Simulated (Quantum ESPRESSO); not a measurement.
# MgO (Periclase) under biaxial strain, [111] free

How do the gap, the valleys and the masses of MgO (Periclase) change in a film strained to its substrate, grown along [111]? The cell was relaxed beforehand at this level; its volume lies 2.5 % over that of the starting entry.

Program: Quantum ESPRESSO 7.5. Level of theory: DFT PBE, scalar-relativistic, plane waves, PseudoDojo norm-conserving pseudopotentials, table sr-pbe-0.4.1-standard. Results are calculated unless marked as measured.

This is a report of a sequence of runs, with most program output left out.

The database entry behind the starting cell differs from later determinations by our own check (about 0.1 % long), so it need not match the best structure at ambient conditions.

### 1. Starting point

It takes space group Fm-3m (No. 225, cubic). The conventional cell has a = 4.252 Å, b = 4.252 Å, c = 4.252 Å, α = 90.00°, β = 90.00°, γ = 90.00°. Nearest to Mg lie 6 O at 2.13 Å. O has 6 Mg at 2.13 Å nearest. Farther neighbours and most contacts between anions are not listed.

### 2. Ground state

The ground state of the cell from which the strained cells are made.

File scf.in:

```
&control
   calculation = 'scf'
   prefix = 'x'
   outdir = './tmp'
   pseudo_dir = './pseudo'
   tprnfor = .true.
   tstress = .true.
/
&system
   ibrav = 0
   nat = 2
   ntyp = 2
   ecutwfc = 84.0
   occupations = 'fixed'
   nbnd = 10
/
&electrons
   conv_thr = 1.0d-12
   mixing_beta = 0.7
   electron_maxstep = 100
/
ATOMIC_SPECIES
 Mg     24.3050  Mg.upf
 O      15.9990  O.upf
CELL_PARAMETERS angstrom
     0.000000000    2.125946751    2.125946751
     2.125946751    0.000000000    2.125946751
     2.125946751    2.125946751    0.000000000
ATOMIC_POSITIONS crystal
 Mg     0.000000000   0.000000000   0.000000000
 O      0.500000000   0.500000000   0.500000000
K_POINTS automatic
 8 8 8 0 0 0
```

Launch:

```console
$ OMP_NUM_THREADS=1 mpirun -n 4 pw.x -nk 4 -in scf.in > scf.out
```

Wall time 3.6 s (4 MPI ranks of Intel Xeon Platinum 8488C (Sapphire Rapids), shared host); peak memory 0.08 GiB; 13 s of CPU time.

Numbers from this step:

* free energy: -2069.4614 eV
* energy per atom: -1034.7307 eV
* volume per atom: 9.609 Å³
* pressure: 0.05700 GPa
* gap on the ground-state mesh: 4.496 eV

At this level the gap is 4.50 eV on the k-mesh of the self-consistent run, which can miss the band edges.

### 3. Cell, strain +0 %

The unstrained member of the series.

File scf.in:

```
&control
   calculation = 'scf'
   prefix = 'x'
   outdir = './tmp'
   pseudo_dir = './pseudo'
   tprnfor = .true.
   tstress = .true.
/
&system
   ibrav = 0
   nat = 2
   ntyp = 2
   ecutwfc = 84.0
   occupations = 'smearing'
   smearing = 'gaussian'
   degauss = 0.001
/
&electrons
   conv_thr = 1.0d-10
   mixing_beta = 0.7
   electron_maxstep = 100
/
ATOMIC_SPECIES
 Mg     24.3050  Mg.upf
 O      15.9990  O.upf
CELL_PARAMETERS angstrom
     0.000239833    2.126186584    2.126186584
     2.126186584    0.000239833    2.126186584
     2.126186584    2.126186584    0.000239833
ATOMIC_POSITIONS crystal
 Mg     0.000000000   0.000000000   0.000000000
 O      0.500000000   0.500000000   0.500000000
K_POINTS automatic
 8 8 8 0 0 0
```

Elapsed: 5 s, on 4 MPI ranks; peak memory 0.08 GiB; 19 s of CPU time.

The pressure is 0.03 GPa.

The run ends at a pressure of 0.03 GPa.

### 4. Band edges, strain +0 %

Central differences along 13 directions give the curvature at each extremum. Two step lengths are used, which the caption names.

File bands.in:

```
&control
  verbosity = 'high'
   calculation = 'bands'
   prefix = 'x'
   outdir = './tmp'
   pseudo_dir = './pseudo'
/
&system
  nbnd = 16
   ibrav = 0
   nat = 2
   ntyp = 2
   ecutwfc = 84.0
   occupations = 'smearing'
   smearing = 'gaussian'
   degauss = 0.001
/
&electrons
  diago_full_acc = .true.
  diago_thr_init = 1.0d-9
   conv_thr = 1.0d-10
   mixing_beta = 0.7
   electron_maxstep = 100
/
ATOMIC_SPECIES
 Mg     24.3050  Mg.upf
 O      15.9990  O.upf
CELL_PARAMETERS angstrom
     0.000239833    2.126186584    2.126186584
     2.126186584    0.000239833    2.126186584
     2.126186584    2.126186584    0.000239833
ATOMIC_POSITIONS crystal
 Mg     0.000000000   0.000000000   0.000000000
 O      0.500000000   0.500000000   0.500000000
K_POINTS crystal
 106
   0.000000000  0.000000000  0.000000000 1
   0.000000305  0.002707145  0.002707145 1
   0.002707145  0.000000305  0.002707145 1
   0.002707145  0.002707145  0.000000305 1
   0.001914456  0.001914456  0.003828481 1
  -0.001914025  0.001914025  0.000000000 1
   0.001914456  0.003828481  0.001914456 1
  -0.001914025  0.000000000  0.001914025 1
      [... 98 more points cut here ...]
```

Launch:

```console
$ OMP_NUM_THREADS=1 mpirun -n 4 pw.x -nk 4 -in bands.in > bands.out
```

It took 5.3 s on 4 MPI ranks; peak memory 0.08 GiB; 20 s of CPU time.

Principal masses from central differences at 0.008 and 0.03 1/Å; none where several bands meet, where no mass tensor could be fitted or where the gap at the point is too small for a parabola; 0.04 and 0.08 1/Å away from Γ, extrapolated to zero step, since the plane-wave count jumps with k. Band extrema:

```tsv
band	point	k1	k2	k3	valleys in the zone	degeneracy	E - E_VBM (eV)	direct gap there (eV)	m1 (m_e)	m2 (m_e)	m3 (m_e)	DOS mass of one valley (m_e)	conductivity mass (m_e)	non-parabolicity (1/eV)
conduction	Γ	0	0	0	1	1	4.494	4.494	0.34	0.34	0.34	0.34	0.34	-
valence	Γ	0	0	0	1	3	0	4.494	-	-	-	-	-	-
```

The gap is 4.494 eV.

### 5. Cell, strain -0.5 %

The strain in the plane is imposed. The free axis is adjusted in a few runs until its stress vanishes, with the ions relaxed where symmetry leaves them free; the last run is shown.

Changes to scf.in since step 3:

```diff
@@ -26,5 +26,5 @@
 CELL_PARAMETERS angstrom
-     0.000239833    2.126186584    2.126186584
-     2.126186584    0.000239833    2.126186584
-     2.126186584    2.126186584    0.000239833
+     0.009575397    2.124892414    2.124892414
+     2.124892414    0.009575397    2.124892414
+     2.124892414    2.124892414    0.009575397
 ATOMIC_POSITIONS crystal
```

Launch:

```console
$ OMP_NUM_THREADS=1 mpirun -n 4 pw.x -nk 4 -in scf.in > scf.out
```

Wall time 4.8 s (4 MPI ranks); peak memory 0.12 GiB.

With a free strain of +0.18 %, built into this cell, the stress on the free axis is gone.

### 6. Band edges, strain -0.5 %

File bands.in:

```
&control
  verbosity = 'high'
   calculation = 'bands'
   prefix = 'x'
   outdir = './tmp'
   pseudo_dir = './pseudo'
/
&system
  nbnd = 16
   ibrav = 0
   nat = 2
   ntyp = 2
   ecutwfc = 84.0
   occupations = 'smearing'
   smearing = 'gaussian'
   degauss = 0.001
/
&electrons
  diago_full_acc = .true.
  diago_thr_init = 1.0d-9
   conv_thr = 1.0d-10
   mixing_beta = 0.7
   electron_maxstep = 100
/
ATOMIC_SPECIES
 Mg     24.3050  Mg.upf
 O      15.9990  O.upf
CELL_PARAMETERS angstrom
     0.009575397    2.124892414    2.124892414
     2.124892414    0.009575397    2.124892414
     2.124892414    2.124892414    0.009575397
ATOMIC_POSITIONS crystal
 Mg     0.000000000   0.000000000   0.000000000
 O      0.500000000   0.500000000   0.500000000
K_POINTS crystal
 106
   0.000000000  0.000000000  0.000000000 1
   0.000012192  0.002705497  0.002705497 1
   0.002705497  0.000012192  0.002705497 1
   0.002705497  0.002705497  0.000012192 1
   0.001921696  0.001921696  0.003826151 1
  -0.001904454  0.001904454  0.000000000 1
   0.001921696  0.003826151  0.001921696 1
  -0.001904454  0.000000000  0.001904454 1
      [... 98 more points cut here ...]
```

Launch:

```console
$ OMP_NUM_THREADS=1 mpirun -n 4 pw.x -nk 4 -in bands.in > bands.out
```

Elapsed: 5 s, on 4 MPI ranks; peak memory 0.12 GiB; 19 s of CPU time.

Principal masses from central differences at 0.008 and 0.03 1/Å; none where several bands meet, where no mass tensor could be fitted or where the gap at the point is too small for a parabola; 0.04 and 0.08 1/Å away from Γ, extrapolated to zero step, since the plane-wave count jumps with k. Band extrema:

```tsv
band	point	k1	k2	k3	valleys in the zone	degeneracy	E - E_VBM (eV)	direct gap there (eV)	m1 (m_e)	m2 (m_e)	m3 (m_e)	DOS mass of one valley (m_e)	conductivity mass (m_e)	non-parabolicity (1/eV)
conduction	Γ	0	0	0	1	1	4.557	4.557	0.34	0.343	0.343	0.342	0.342	-
valence	Γ	0	0	0	1	2	0	4.557	-	-	-	-	-	-
```

The gap is 4.557 eV, +63 meV against the first member of the series.

### 7. Cell, strain +0.5 %

Changes to scf.in since step 5:

```diff
@@ -26,5 +26,5 @@
 CELL_PARAMETERS angstrom
-     0.009575397    2.124892414    2.124892414
-     2.124892414    0.009575397    2.124892414
-     2.124892414    2.124892414    0.009575397
+    -0.009154637    2.127421848    2.127421848
+     2.127421848   -0.009154637    2.127421848
+     2.127421848    2.127421848   -0.009154637
 ATOMIC_POSITIONS crystal
```

Launch:

```console
$ OMP_NUM_THREADS=1 mpirun -n 4 pw.x -nk 4 -in scf.in > scf.out
```

The job ended after 4.9 s (4 MPI ranks; peak memory 0.14 GiB).

With a free strain of -0.15 %, built into this cell, the stress on the free axis is gone.

### 8. Band edges, strain +0.5 %

File bands.in:

```
&control
  verbosity = 'high'
   calculation = 'bands'
   prefix = 'x'
   outdir = './tmp'
   pseudo_dir = './pseudo'
/
&system
  nbnd = 16
   ibrav = 0
   nat = 2
   ntyp = 2
   ecutwfc = 84.0
   occupations = 'smearing'
   smearing = 'gaussian'
   degauss = 0.001
/
&electrons
  diago_full_acc = .true.
  diago_thr_init = 1.0d-9
   conv_thr = 1.0d-10
   mixing_beta = 0.7
   electron_maxstep = 100
/
ATOMIC_SPECIES
 Mg     24.3050  Mg.upf
 O      15.9990  O.upf
CELL_PARAMETERS angstrom
    -0.009154637    2.127421848    2.127421848
     2.127421848   -0.009154637    2.127421848
     2.127421848    2.127421848   -0.009154637
ATOMIC_POSITIONS crystal
 Mg     0.000000000   0.000000000   0.000000000
 O      0.500000000   0.500000000   0.500000000
K_POINTS crystal
 106
   0.000000000  0.000000000  0.000000000 1
  -0.000011656  0.002708718  0.002708718 1
   0.002708718 -0.000011656  0.002708718 1
   0.002708718  0.002708718 -0.000011656 1
   0.001907111  0.001907111  0.003830705 1
  -0.001923595  0.001923595  0.000000000 1
   0.001907111  0.003830705  0.001907111 1
  -0.001923595  0.000000000  0.001923595 1
      [... 98 more points cut here ...]
```

Launch:

```console
$ OMP_NUM_THREADS=1 mpirun -n 4 pw.x -nk 4 -in bands.in > bands.out
```

The job ended after 5.2 s (4 MPI ranks; peak memory 0.14 GiB; 20 s of CPU time).

Principal masses from central differences at 0.008 and 0.03 1/Å; none where several bands meet, where no mass tensor could be fitted or where the gap at the point is too small for a parabola; 0.04 and 0.08 1/Å away from Γ, extrapolated to zero step, since the plane-wave count jumps with k. Band extrema:

```tsv
band	point	k1	k2	k3	valleys in the zone	degeneracy	E - E_VBM (eV)	direct gap there (eV)	m1 (m_e)	m2 (m_e)	m3 (m_e)	DOS mass of one valley (m_e)	conductivity mass (m_e)	non-parabolicity (1/eV)
conduction	Γ	0	0	0	1	1	4.384	4.384	0.336	0.336	0.339	0.337	0.337	-
valence	Γ	0	0	0	1	1	0	4.384	0.337	4.32	4.32	1.85	0.874	-
```

The gap is 4.384 eV, -110 meV against the first member of the series.

### 9. Cell, strain -1 %

Changes to scf.in since step 7:

```diff
@@ -26,5 +26,5 @@
 CELL_PARAMETERS angstrom
-    -0.009154637    2.127421848    2.127421848
-     2.127421848   -0.009154637    2.127421848
-     2.127421848    2.127421848   -0.009154637
+     0.019045604    2.123732887    2.123732887
+     2.123732887    0.019045604    2.123732887
+     2.123732887    2.123732887    0.019045604
 ATOMIC_POSITIONS crystal
```

Launch:

```console
$ OMP_NUM_THREADS=1 mpirun -n 4 pw.x -nk 4 -in scf.in > scf.out
```

Elapsed: 4.8 s, on 4 MPI ranks; peak memory 0.14 GiB; 18 s of CPU time.

With a free strain of +0.34 %, built into this cell, the stress on the free axis is gone.

### 10. Band edges, strain -1 %

File bands.in:

```
&control
  verbosity = 'high'
   calculation = 'bands'
   prefix = 'x'
   outdir = './tmp'
   pseudo_dir = './pseudo'
/
&system
  nbnd = 16
   ibrav = 0
   nat = 2
   ntyp = 2
   ecutwfc = 84.0
   occupations = 'smearing'
   smearing = 'gaussian'
   degauss = 0.001
/
&electrons
  diago_full_acc = .true.
  diago_thr_init = 1.0d-9
   conv_thr = 1.0d-10
   mixing_beta = 0.7
   electron_maxstep = 100
/
ATOMIC_SPECIES
 Mg     24.3050  Mg.upf
 O      15.9990  O.upf
CELL_PARAMETERS angstrom
     0.019045604    2.123732887    2.123732887
     2.123732887    0.019045604    2.123732887
     2.123732887    2.123732887    0.019045604
ATOMIC_POSITIONS crystal
 Mg     0.000000000   0.000000000   0.000000000
 O      0.500000000   0.500000000   0.500000000
K_POINTS crystal
 106
   0.000000000  0.000000000  0.000000000 1
   0.000024250  0.002704021  0.002704021 1
   0.002704021  0.000024250  0.002704021 1
   0.002704021  0.002704021  0.000024250 1
   0.001929178  0.001929178  0.003824063 1
  -0.001894884  0.001894884  0.000000000 1
   0.001929178  0.003824063  0.001929178 1
  -0.001894884  0.000000000  0.001894884 1
      [... 98 more points cut here ...]
```

Launch:

```console
$ OMP_NUM_THREADS=1 mpirun -n 4 pw.x -nk 4 -in bands.in > bands.out
```

Elapsed: 4.9 s, on 4 MPI ranks; peak memory 0.14 GiB.

Principal masses from central differences at 0.008 and 0.03 1/Å; none where several bands meet, where no mass tensor could be fitted or where the gap at the point is too small for a parabola; 0.04 and 0.08 1/Å away from Γ, extrapolated to zero step, since the plane-wave count jumps with k. Band extrema:

```tsv
band	point	k1	k2	k3	valleys in the zone	degeneracy	E - E_VBM (eV)	direct gap there (eV)	m1 (m_e)	m2 (m_e)	m3 (m_e)	DOS mass of one valley (m_e)	conductivity mass (m_e)	non-parabolicity (1/eV)
conduction	Γ	0	0	0	1	1	4.618	4.618	0.341	0.348	0.348	0.346	0.346	-
valence	Γ	0	0	0	1	2	0	4.618	-	-	-	-	-	-
```

The gap is 4.618 eV, +124 meV against the first member of the series.

### 11. Cell, strain +1 %

Changes to scf.in since step 9:

```diff
@@ -26,5 +26,5 @@
 CELL_PARAMETERS angstrom
-     0.019045604    2.123732887    2.123732887
-     2.123732887    0.019045604    2.123732887
-     2.123732887    2.123732887    0.019045604
+    -0.018557522    2.128648696    2.128648696
+     2.128648696   -0.018557522    2.128648696
+     2.128648696    2.128648696   -0.018557522
 ATOMIC_POSITIONS crystal
```

Launch:

```console
$ OMP_NUM_THREADS=1 mpirun -n 4 pw.x -nk 4 -in scf.in > scf.out
```

Wall time 4.8 s (4 MPI ranks); peak memory 0.14 GiB.

With a free strain of -0.31 %, built into this cell, the stress on the free axis is gone.

### 12. Band edges, strain +1 %

File bands.in:

```
&control
  verbosity = 'high'
   calculation = 'bands'
   prefix = 'x'
   outdir = './tmp'
   pseudo_dir = './pseudo'
/
&system
  nbnd = 16
   ibrav = 0
   nat = 2
   ntyp = 2
   ecutwfc = 84.0
   occupations = 'smearing'
   smearing = 'gaussian'
   degauss = 0.001
/
&electrons
  diago_full_acc = .true.
  diago_thr_init = 1.0d-9
   conv_thr = 1.0d-10
   mixing_beta = 0.7
   electron_maxstep = 100
/
ATOMIC_SPECIES
 Mg     24.3050  Mg.upf
 O      15.9990  O.upf
CELL_PARAMETERS angstrom
    -0.018557522    2.128648696    2.128648696
     2.128648696   -0.018557522    2.128648696
     2.128648696    2.128648696   -0.018557522
ATOMIC_POSITIONS crystal
 Mg     0.000000000   0.000000000   0.000000000
 O      0.500000000   0.500000000   0.500000000
K_POINTS crystal
 106
   0.000000000  0.000000000  0.000000000 1
  -0.000023628  0.002710280  0.002710280 1
   0.002710280 -0.000023628  0.002710280 1
   0.002710280  0.002710280 -0.000023628 1
   0.001899750  0.001899750  0.003832914 1
  -0.001933165  0.001933165  0.000000000 1
   0.001899750  0.003832914  0.001899750 1
  -0.001933165  0.000000000  0.001933165 1
      [... 98 more points cut here ...]
```

Launch:

```console
$ OMP_NUM_THREADS=1 mpirun -n 4 pw.x -nk 4 -in bands.in > bands.out
```

Elapsed: 5.3 s, on 4 MPI ranks; peak memory 0.14 GiB.

Principal masses from central differences at 0.008 and 0.03 1/Å; none where several bands meet, where no mass tensor could be fitted or where the gap at the point is too small for a parabola; 0.04 and 0.08 1/Å away from Γ, extrapolated to zero step, since the plane-wave count jumps with k. Band extrema:

```tsv
band	point	k1	k2	k3	valleys in the zone	degeneracy	E - E_VBM (eV)	direct gap there (eV)	m1 (m_e)	m2 (m_e)	m3 (m_e)	DOS mass of one valley (m_e)	conductivity mass (m_e)	non-parabolicity (1/eV)
conduction	Γ	0	0	0	1	1	4.274	4.274	0.331	0.331	0.337	0.333	0.333	-
valence	Γ	0	0	0	1	1	0	4.274	0.336	3.91	3.91	1.73	0.86	-
```

The gap is 4.274 eV, -220 meV against the first member of the series.

### 13. Cell, strain -1.5 %

Changes to scf.in since step 11:

```diff
@@ -26,5 +26,5 @@
 CELL_PARAMETERS angstrom
-    -0.018557522    2.128648696    2.128648696
-     2.128648696   -0.018557522    2.128648696
-     2.128648696    2.128648696   -0.018557522
+     0.028429555    2.122487105    2.122487105
+     2.122487105    0.028429555    2.122487105
+     2.122487105    2.122487105    0.028429555
 ATOMIC_POSITIONS crystal
```

Launch:

```console
$ OMP_NUM_THREADS=1 mpirun -n 4 pw.x -nk 4 -in scf.in > scf.out
```

Run time: 4.8 s. Hardware: 4 MPI ranks; peak memory 0.14 GiB.

With a free strain of +0.51 %, built into this cell, the stress on the free axis is gone.

### 14. Band edges, strain -1.5 %

File bands.in:

```
&control
  verbosity = 'high'
   calculation = 'bands'
   prefix = 'x'
   outdir = './tmp'
   pseudo_dir = './pseudo'
/
&system
  nbnd = 16
   ibrav = 0
   nat = 2
   ntyp = 2
   ecutwfc = 84.0
   occupations = 'smearing'
   smearing = 'gaussian'
   degauss = 0.001
/
&electrons
  diago_full_acc = .true.
  diago_thr_init = 1.0d-9
   conv_thr = 1.0d-10
   mixing_beta = 0.7
   electron_maxstep = 100
/
ATOMIC_SPECIES
 Mg     24.3050  Mg.upf
 O      15.9990  O.upf
CELL_PARAMETERS angstrom
     0.028429555    2.122487105    2.122487105
     2.122487105    0.028429555    2.122487105
     2.122487105    2.122487105    0.028429555
ATOMIC_POSITIONS crystal
 Mg     0.000000000   0.000000000   0.000000000
 O      0.500000000   0.500000000   0.500000000
K_POINTS crystal
 106
   0.000000000  0.000000000  0.000000000 1
   0.000036198  0.002702435  0.002702435 1
   0.002702435  0.000036198  0.002702435 1
   0.002702435  0.002702435  0.000036198 1
   0.001936505  0.001936505  0.003821820 1
  -0.001885314  0.001885314  0.000000000 1
   0.001936505  0.003821820  0.001936505 1
  -0.001885314  0.000000000  0.001885314 1
      [... 98 more points cut here ...]
```

Launch:

```console
$ OMP_NUM_THREADS=1 mpirun -n 4 pw.x -nk 4 -in bands.in > bands.out
```

Run time: 5 s. Hardware: 4 MPI ranks; peak memory 0.14 GiB; 19 s of CPU time.

Principal masses from central differences at 0.008 and 0.03 1/Å; none where several bands meet, where no mass tensor could be fitted or where the gap at the point is too small for a parabola; 0.04 and 0.08 1/Å away from Γ, extrapolated to zero step, since the plane-wave count jumps with k. Band extrema:

```tsv
band	point	k1	k2	k3	valleys in the zone	degeneracy	E - E_VBM (eV)	direct gap there (eV)	m1 (m_e)	m2 (m_e)	m3 (m_e)	DOS mass of one valley (m_e)	conductivity mass (m_e)	non-parabolicity (1/eV)
conduction	Γ	0	0	0	1	1	4.679	4.679	0.341	0.352	0.352	0.349	0.349	-
valence	Γ	0	0	0	1	2	0	4.679	-	-	-	-	-	-
```

The gap is 4.679 eV, +185 meV against the first member of the series.

### 15. Cell, strain +1.5 %

Changes to scf.in since step 13:

```diff
@@ -26,5 +26,5 @@
 CELL_PARAMETERS angstrom
-     0.028429555    2.122487105    2.122487105
-     2.122487105    0.028429555    2.122487105
-     2.122487105    2.122487105    0.028429555
+    -0.027966719    2.129869233    2.129869233
+     2.129869233   -0.027966719    2.129869233
+     2.129869233    2.129869233   -0.027966719
 ATOMIC_POSITIONS crystal
```

Launch:

```console
$ OMP_NUM_THREADS=1 mpirun -n 4 pw.x -nk 4 -in scf.in > scf.out
```

It took 4.8 s on 4 MPI ranks; peak memory 0.14 GiB; 18 s of CPU time.

With a free strain of -0.47 %, built into this cell, the stress on the free axis is gone.

(Part 1 of 2 ends here.)

[Launcher and loader lines and one remark on files are left out of these logs.]

[Logs are printed without paths, hosts, clocks, repeated set-up lines and the standing remarks that a program may print on its own settings, such as how far it seeks lower states.]

[Hosts, paths, dates, database ids (printed as entryN), source tags and the programs' standing remarks are cut or masked in the printed files.]
